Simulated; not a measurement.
# Cd_S (−1) in a 72-atom cell of CdS (P6_3mc)

Aim: the structure, spin and electronic states of Cd_S in CdS (P6_3mc) with charge −1. The model is a cell of 72 host atoms with 1 S taken out and 1 Cd put in.

Program: an electronic-structure code. Level of theory: plane-wave PAW DFT, r2SCAN and PBEsol; relaxation and single points of a defect supercell at fixed charge in a uniform background. Results are calculated unless marked as measured.

## 1. The starting structure

The cell holds 72 atoms: 37 Cd and 35 S. Its edges and angles: a = 12.492 Å, b = 12.492 Å, c = 13.535 Å, α = 90.0°, β = 90.0°, γ = 120.0°. It derives from CdS (space group P6_3mc). Nearest the centre at fractional (0.556, 0.444, 0.438): Cd35 at 0.00 Å, Cd30 at 2.54 Å, Cd62 at 2.54 Å, Cd38 at 2.54 Å, Cd33 at 2.55 Å, S32 at 4.15 Å, S28 at 4.15 Å, S64 at 4.15 Å. The cell carries charge −1.

The host's dielectric constants go in as inputs: (6.29, 6.29, 6.38) for the electrons alone, (9.82, 9.82, 10.49) with the ions, computed on the host (DFPT, PBEsol, on the r2SCAN cell), and a cell off the functional's own equilibrium shifts the ionic part.

The cell's shortest repeat is 12.5 Å.

The total moment is held at 1 μB.

## 2. Relaxation, r2SCAN

Random displacements of about 0.05 Å break the site symmetry at the start, so that the relaxation can reach a distorted minimum if there is one. Forces are taken at one point at (¼, ¼, ¼). The cell holds 1 electron more than the neutral one, with a uniform background that keeps it neutral on the whole. The electron count is odd, so at least one spin is unpaired; this run locks the moment at 1 μB.

qm1_M1.relax/input.yaml

```yaml
crystal:
  lattice:
    - [12.49167814, -9.0e-08, 0.0]
    - [-6.245839, 10.81811065, 0.0]
    - [0.0, 0.0, 13.53501593]
  atoms:
    - { symbol: Cd, position: [0.22222222, 0.11111111, 0.25005261] }
    - { symbol: Cd, position: [0.11111111, 0.22222222, 5.261e-05] }
    - { symbol: S, position: [0.22222222, 0.11111111, 0.43844739] }
    - { symbol: S, position: [0.11111111, 0.22222222, 0.18844739] }
    - { symbol: Cd, position: [0.22222222, 0.11111111, 0.75005261] }
    - { symbol: Cd, position: [0.11111111, 0.22222222, 0.50005261] }
    - { symbol: S, position: [0.22222222, 0.11111111, 0.93844739] }
    - { symbol: S, position: [0.11111111, 0.22222222, 0.68844739] }
    - { symbol: Cd, position: [0.22222222, 0.44444444, 0.25005261] }
    - { symbol: Cd, position: [0.11111111, 0.55555556, 5.261e-05] }
    - { symbol: S, position: [0.22222222, 0.44444444, 0.43844739] }
    - { symbol: S, position: [0.11111111, 0.55555556, 0.18844739] }
    - { symbol: Cd, position: [0.22222222, 0.44444444, 0.75005261] }
    - { symbol: Cd, position: [0.11111111, 0.55555556, 0.50005261] }
    - { symbol: S, position: [0.22222222, 0.44444444, 0.93844739] }
    - { symbol: S, position: [0.11111111, 0.55555556, 0.68844739] }
    - { symbol: Cd, position: [0.22222222, 0.77777778, 0.25005261] }
    - { symbol: Cd, position: [0.11111111, 0.88888889, 5.261e-05] }
    - { symbol: S, position: [0.22222222, 0.77777778, 0.43844739] }
    - { symbol: S, position: [0.11111111, 0.88888889, 0.18844739] }
    - { symbol: Cd, position: [0.22222222, 0.77777778, 0.75005261] }
    - { symbol: Cd, position: [0.11111111, 0.88888889, 0.50005261] }
    - { symbol: S, position: [0.22222222, 0.77777778, 0.93844739] }
    - { symbol: S, position: [0.11111111, 0.88888889, 0.68844739] }
    - { symbol: Cd, position: [0.55555556, 0.11111111, 0.25005261] }
    - { symbol: Cd, position: [0.44444444, 0.22222222, 5.261e-05] }
    - { symbol: S, position: [0.55555556, 0.11111111, 0.43844739] }
    - { symbol: S, position: [0.44444444, 0.22222222, 0.18844739] }
    - { symbol: Cd, position: [0.55555556, 0.11111111, 0.75005261] }
    - { symbol: Cd, position: [0.44444444, 0.22222222, 0.50005261] }
    - { symbol: S, position: [0.55555556, 0.11111111, 0.93844739] }
    - { symbol: S, position: [0.44444444, 0.22222222, 0.68844739] }
    - { symbol: Cd, position: [0.55555556, 0.44444444, 0.25005261] }
    - { symbol: Cd, position: [0.44444444, 0.55555556, 5.261e-05] }
    - { symbol: Cd, position: [0.55555556, 0.44444444, 0.43844739] }
    - { symbol: S, position: [0.44444444, 0.55555556, 0.18844739] }
    - { symbol: Cd, position: [0.55555556, 0.44444444, 0.75005261] }
    - { symbol: Cd, position: [0.44444444, 0.55555556, 0.50005261] }
    - { symbol: S, position: [0.55555556, 0.44444444, 0.93844739] }
    - { symbol: S, position: [0.44444444, 0.55555556, 0.68844739] }
    - { symbol: Cd, position: [0.55555556, 0.77777778, 0.25005261] }
    - { symbol: Cd, position: [0.44444444, 0.88888889, 5.261e-05] }
    - { symbol: S, position: [0.55555556, 0.77777778, 0.43844739] }
    - { symbol: S, position: [0.44444444, 0.88888889, 0.18844739] }
    - { symbol: Cd, position: [0.55555556, 0.77777778, 0.75005261] }
    - { symbol: Cd, position: [0.44444444, 0.88888889, 0.50005261] }
    - { symbol: S, position: [0.55555556, 0.77777778, 0.93844739] }
    - { symbol: S, position: [0.44444444, 0.88888889, 0.68844739] }
    - { symbol: Cd, position: [0.88888889, 0.11111111, 0.25005261] }
    - { symbol: Cd, position: [0.77777778, 0.22222222, 5.261e-05] }
    - { symbol: S, position: [0.88888889, 0.11111111, 0.43844739] }
    - { symbol: S, position: [0.77777778, 0.22222222, 0.18844739] }
    - { symbol: Cd, position: [0.88888889, 0.11111111, 0.75005261] }
    - { symbol: Cd, position: [0.77777778, 0.22222222, 0.50005261] }
    - { symbol: S, position: [0.88888889, 0.11111111, 0.93844739] }
    - { symbol: S, position: [0.77777778, 0.22222222, 0.68844739] }
    - { symbol: Cd, position: [0.88888889, 0.44444444, 0.25005261] }
    - { symbol: Cd, position: [0.77777778, 0.55555556, 5.261e-05] }
    - { symbol: S, position: [0.88888889, 0.44444444, 0.43844739] }
    - { symbol: S, position: [0.77777778, 0.55555556, 0.18844739] }
    - { symbol: Cd, position: [0.88888889, 0.44444444, 0.75005261] }
    - { symbol: Cd, position: [0.77777778, 0.55555556, 0.50005261] }
    - { symbol: S, position: [0.88888889, 0.44444444, 0.93844739] }
    - { symbol: S, position: [0.77777778, 0.55555556, 0.68844739] }
    - { symbol: Cd, position: [0.88888889, 0.77777778, 0.25005261] }
    - { symbol: Cd, position: [0.77777778, 0.88888889, 5.261e-05] }
    - { symbol: S, position: [0.88888889, 0.77777778, 0.43844739] }
    - { symbol: S, position: [0.77777778, 0.88888889, 0.18844739] }
    - { symbol: Cd, position: [0.88888889, 0.77777778, 0.75005261] }
    - { symbol: Cd, position: [0.77777778, 0.88888889, 0.50005261] }
    - { symbol: S, position: [0.88888889, 0.77777778, 0.93844739] }
    - { symbol: S, position: [0.77777778, 0.88888889, 0.68844739] }
  host:
    repeats: [3, 3, 2]
    atoms:
      - { symbol: Cd, position: [0.66666667, 0.33333333, 0.50010522] }
      - { symbol: Cd, position: [0.33333333, 0.66666667, 0.00010522] }
      - { symbol: S, position: [0.66666667, 0.33333333, 0.87689478] }
      - { symbol: S, position: [0.33333333, 0.66666667, 0.37689478] }
total_charge: -1
basis:
  ecutwfc: 500
  xc_grid: 2
hamiltonian:
  xc: r2scan
  pseudopotentials: { kind: paw, paw: { folder: soft_1 } }
kpoints:
  mp_grid: { grid: [1, 1, 1], shift: [0.25, 0.25, 0.25] }
magnetization:
  spin_polarized: true
  initial_magnetization: 1
  spin_locking: { lock_magnetization: hard }
scf:
  occupations: { method: fixed }
  max_iter: 80
output:
  forces: true
  charged_corrections:
    epsilon: [6.29, 6.29, 6.38]
    static_epsilon: [9.82, 9.82, 10.49]
    defect_position: [0.555556, 0.444444, 0.438447]
relax:
  f_tol: 0.02
  max_steps: 80
  random_displacement: { amplitude: 0.05, seed: 1499 }
checkpoint:
  write: "../qm1_M1.relax.run"
  compress: false
  write_wavefunctions: true
  write_every: 100000
```

Launch:

```sh
> dft run input.yaml --threads 32 --pin off --max-ram 56524MiB --backend cuda --events-out ev --progress --plain --runs-dir out --max-vram 78GiB
```

The log of the run:

```text
Warning: This run holds its total moment fixed (magnetization.spin_locking.lock_magnetization: hard) and mixes its density by anderson or broyden (scf.mixing.algorithm, typed or taken by auto). Slabs  [...]
Engine: dft, aarch64-unknown-linux-gnu
[...]
Pseudopotential: Cd, paw, valence charge 20, recommended cutoff 500 eV (meta_gga), soft_1/Cd.paw
Pseudopotential: S, paw, valence charge 6, recommended cutoff 500 eV (meta_gga), soft_1/S.paw
Functional definition: r2SCAN
[...]
Crystal: 72 atoms, lattice volume = 1829.073 Å³
Basis set: ecut = 500 eV, 46549 PW (Γ), exchange–correlation on 192×192×200 points (8 copies of the dense FFT grid, shifted against one another)
[...]
SCF iter  13: F=-337673.288313 eV  HF=-337673.288313 eV  |F-HF|=4.53e-7  |Δ(HF+E_count)|=   1.17e-5  Δρ=1.01e-5 (↑1.01e-5 ↓9.57e-6)  dr2=6.73e-6  dr2_τ=6.62e-8  dr2_m=8.98e-8  M=1.000 μB ∫|m|=2.187 μB [...]
SCF 1 converged in 13 iterations: F = -337673.288313 eV  dr2 = 6.73e-6
[...]
relax step   1: F+E_penalty+E_count = -337673.28831302 eV  Δ(F+E_penalty+E_count) = +0.000e0 eV  max|allowed force component| = 8.375e-1 eV/Å  Δτ_max = 0.0000 Å  (13 SCF iters, dr2 threshold 1.00e-5 e [...]
[... the SCF cycles and remarks between the steps are left out from here to the last step ...]
relax step   9: F+E_penalty+E_count = -337674.56499953 eV  Δ(F+E_penalty+E_count) = +6.846e-4 eV  max|allowed force component| = 3.608e-2 eV/Å  Δτ_max = 0.0682 Å  (11 SCF iters, rejected (line search) [...]
relax step  11: F+E_penalty+E_count = -337674.56811642 eV  Δ(F+E_penalty+E_count) = -6.706e-4 eV  max|allowed force component| = 1.935e-2 eV/Å  Δτ_max = 0.0256 Å  (10 SCF iters, accepted)
[...]
relax step  19: F+E_penalty+E_count = -337674.67900969 eV  Δ(F+E_penalty+E_count) = -1.633e-3 eV  max|allowed force component| = 1.836e-2 eV/Å  Δτ_max = 0.0232 Å  (9 SCF iters, accepted)
[...]
```

Wall time 46 s (1 × NVIDIA GB200 with 32 threads of Arm Neoverse V2, shared host); peak memory 4.7 GiB; 2.2 min of CPU time.

The steps of the relaxation:

```
step  energy less that of the first step (eV)  largest force component (eV/Å)
   1                                   0.0000                          0.8375
   2                                  -0.8863                          0.2718
   3                                  -1.0703                          0.2797
   4                                  -1.1694                          0.3225
   5                                  -1.2293                          0.1702
   6                                  -1.2636                          0.1051
   7                                  -1.2469                          0.1186
   8                                  -1.2774                          0.0279
   9                                  -1.2767                          0.0361
  10                                  -1.2791                          0.0135
  11                                  -1.2798                          0.0193
  12                                  -1.2833                          0.0430
  13                                  -1.2936                          0.0761
  14                                  -1.3127                          0.1134
  15                                  -1.3394                          0.2777
  16                                  -1.3739                          0.0559
  17                                  -1.3822                          0.0817
  18                                  -1.3891                          0.0360
  19                                  -1.3907                          0.0184
```

Relaxation steps 7, 9 were tried and not accepted.

The atoms that moved most (Å, from the sites as typed, ahead of the random displacement, the mean shift of all atoms taken out):

```
atom      dx      dy      dz  length
Cd62  -0.717   0.304   0.199   0.804
Cd38   0.524   0.288   0.277   0.659
Cd35  -0.135  -0.376  -0.366   0.542
Cd33   0.102  -0.094  -0.447   0.468
 S11   0.259   0.180   0.108   0.333
Cd30  -0.121  -0.283   0.099   0.323
 S59  -0.235   0.185   0.096   0.314
 S28   0.022  -0.189  -0.210   0.284
```

The largest force component ends at 0.0184 eV/Å, within the tolerance of 0.02 eV/Å. The energy fell by 1.39 eV, counted from the randomly displaced start.

Neighbours of Cd35 at the end:

```
atom  distance (Å)
Cd30         2.651
Cd33         2.657
Cd38         2.773
Cd62         2.783
 S11         3.841
 S28         3.919
 S27         3.992
  S3         4.012
 S36         4.016
```

## 3. Levels and charges at this geometry

The relaxed structure is kept and the sampling changed to a 2×2×2 shifted mesh. This run also reports how far each state near the gap is spread, and the spin density at the nuclei.

The sampling is now a 2×2×2 shifted mesh.

qm1_M1.point/input.yaml

```yaml
crystal:
  checkpoint: "../qm1_M1.relax.run"
  host: checkpoint
total_charge: -1
basis:
  ecutwfc: 500
  xc_grid: 2
hamiltonian:
  xc: r2scan
  pseudopotentials: { kind: paw, paw: { folder: soft_1 } }
kpoints:
  mp_grid: { grid: [2, 2, 2], shift: [0.5, 0.5, 0.5] }
magnetization:
  spin_polarized: true
  initial_magnetization: 1
  spin_locking: { lock_magnetization: hard }
scf:
  occupations: { method: fermi_dirac, width: 0.01 }
  max_iter: 80
output:
  forces: true
  eigenvalues: true
  charged_corrections:
    epsilon: [6.29, 6.29, 6.38]
    static_epsilon: [9.82, 9.82, 10.49]
    defect_position: [0.555556, 0.444444, 0.438447]
  eigenstates: { localisation: true }
  populations: true
  efg: {}
checkpoint:
  read: "../qm1_M1.relax.run"
  write: "../qm1_M1.point.run"
  compress: false
  write_wavefunctions: false
  write_every: 100000
```

The log of the run:

```text
[...]
crystal.checkpoint: the structure is that of <dir>, a `relax` run, at its step 19: its result, under r2scan at a charge of -1 e; 72 atoms read, 0 with a starting moment; crystal.structure_sha256 for t [...]
Cd: output.efg is read without spin–orbit coupling, which moves field gradients at and beside such atoms by some per cent and up to a factor of two; PAW files take it under magnetization.noncollinear  [...]
[...]
Crystal: 72 atoms, lattice volume = 1829.073 Å³
Basis set: ecut = 500 eV, 46549 PW (Γ), exchange–correlation on 192×192×200 points (8 copies of the dense FFT grid, shifted against one another)
[...]
k-points: 4 of 8 (time reversal used)
[...]
SCF iter   1: F=—  HF=-337673.886344 eV  |F-HF|=—  |Δ(HF+E_count)|=         —  Δρ=4.35e-4 (↑4.35e-4 ↓4.24e-4)  dr2=2.21e-2  dr2_τ=1.04e-4  dr2_m=4.67e-4  M=1.000 μB ∫|m|=1.121 μB  β_m=1.20  ethr=2.55e [...]
[...]
SCF 1 converged in 11 iterations: F = -337673.897654 eV  dr2 = 2.79e-8
[...]
SCF converged after 11 iterations
[...]
--- Löwdin populations: 72 sites ---
[...]
spilling = 0.007793 (of n_electrons = 951.000000)
[...]
```

Wall time 17 s (1 × NVIDIA GB200 with 32 threads); peak memory 6 GiB; 4.1 min of CPU time.

Under r2SCAN at a 2×2×2 shifted mesh the largest force component on this structure is 0.09 eV/Å.

States next to the filling edge at the first k-point, on the run's own zero (eigenstates.tsv). The participation number counts the atoms that a state is spread over, of 72; bands count from 0.

```
spin  band  energy (eV)  occupation  participation  largest share on  share
down   469        5.984        1.00           43.8               S59   0.05
down   470        6.007        1.00           43.5               S39   0.05
down   471        6.052        1.00           37.8               S59   0.07
down   472        6.130        1.00           48.4               S51   0.03
down   473        6.176        1.00           48.1                S3   0.04
down   474        7.825        1.00           10.5              Cd35   0.22
down   475        8.800        0.00           10.7              Cd35   0.21
down   476        9.060        0.00           21.7              Cd35   0.14
down   477        9.296        0.00           56.4              Cd35   0.05
down   478        9.837        0.00           65.4              Cd10   0.03
down   479        9.863        0.00           60.1              Cd35   0.04
  up   470        5.994        1.00           42.2               S39   0.05
  up   471        6.024        1.00           39.7               S59   0.07
  up   472        6.120        1.00           47.9               S51   0.03
  up   473        6.162        1.00           48.0               S52   0.04
  up   474        7.693        1.00           10.8              Cd35   0.20
  up   475        8.252        1.00            8.4              Cd35   0.24
  up   476        9.000        0.00           18.0              Cd35   0.15
  up   477        9.277        0.00           60.6              Cd35   0.05
  up   478        9.806        0.00           65.8              Cd37   0.03
  up   479        9.847        0.00           60.0              Cd35   0.04
  up   480        9.998        0.00           64.6              Cd21   0.03
```

Under r2SCAN at the first k-point of a 2×2×2 shifted mesh, the highest filled state is spin up, spread over 8 of 72 atoms, and the lowest empty one, 0.55 eV above it, is spin down, spread over 11 of 72 atoms.

The largest moments in the atoms' spheres: Cd30 0.06, Cd35 0.06, Cd33 0.05, S3 0.04, S32 0.03, S60 0.03 μB.

[end of part 1 of 2]

[Logs are printed without paths, hosts, clocks, repeated set-up lines and the standing remarks that a program may print on its own settings, such as how far it seeks lower states.]

[Hosts, paths, dates, database ids (printed as entryN), source tags and the programs' standing remarks are cut or masked in the printed files.]

[A defect's name tells the site on which it was built; relaxed atoms can leave that site.]

[For some hosts the program warned that the k-mesh of the response run may be too coarse for force constants and the static dielectric constant; such warnings are not shown here.]
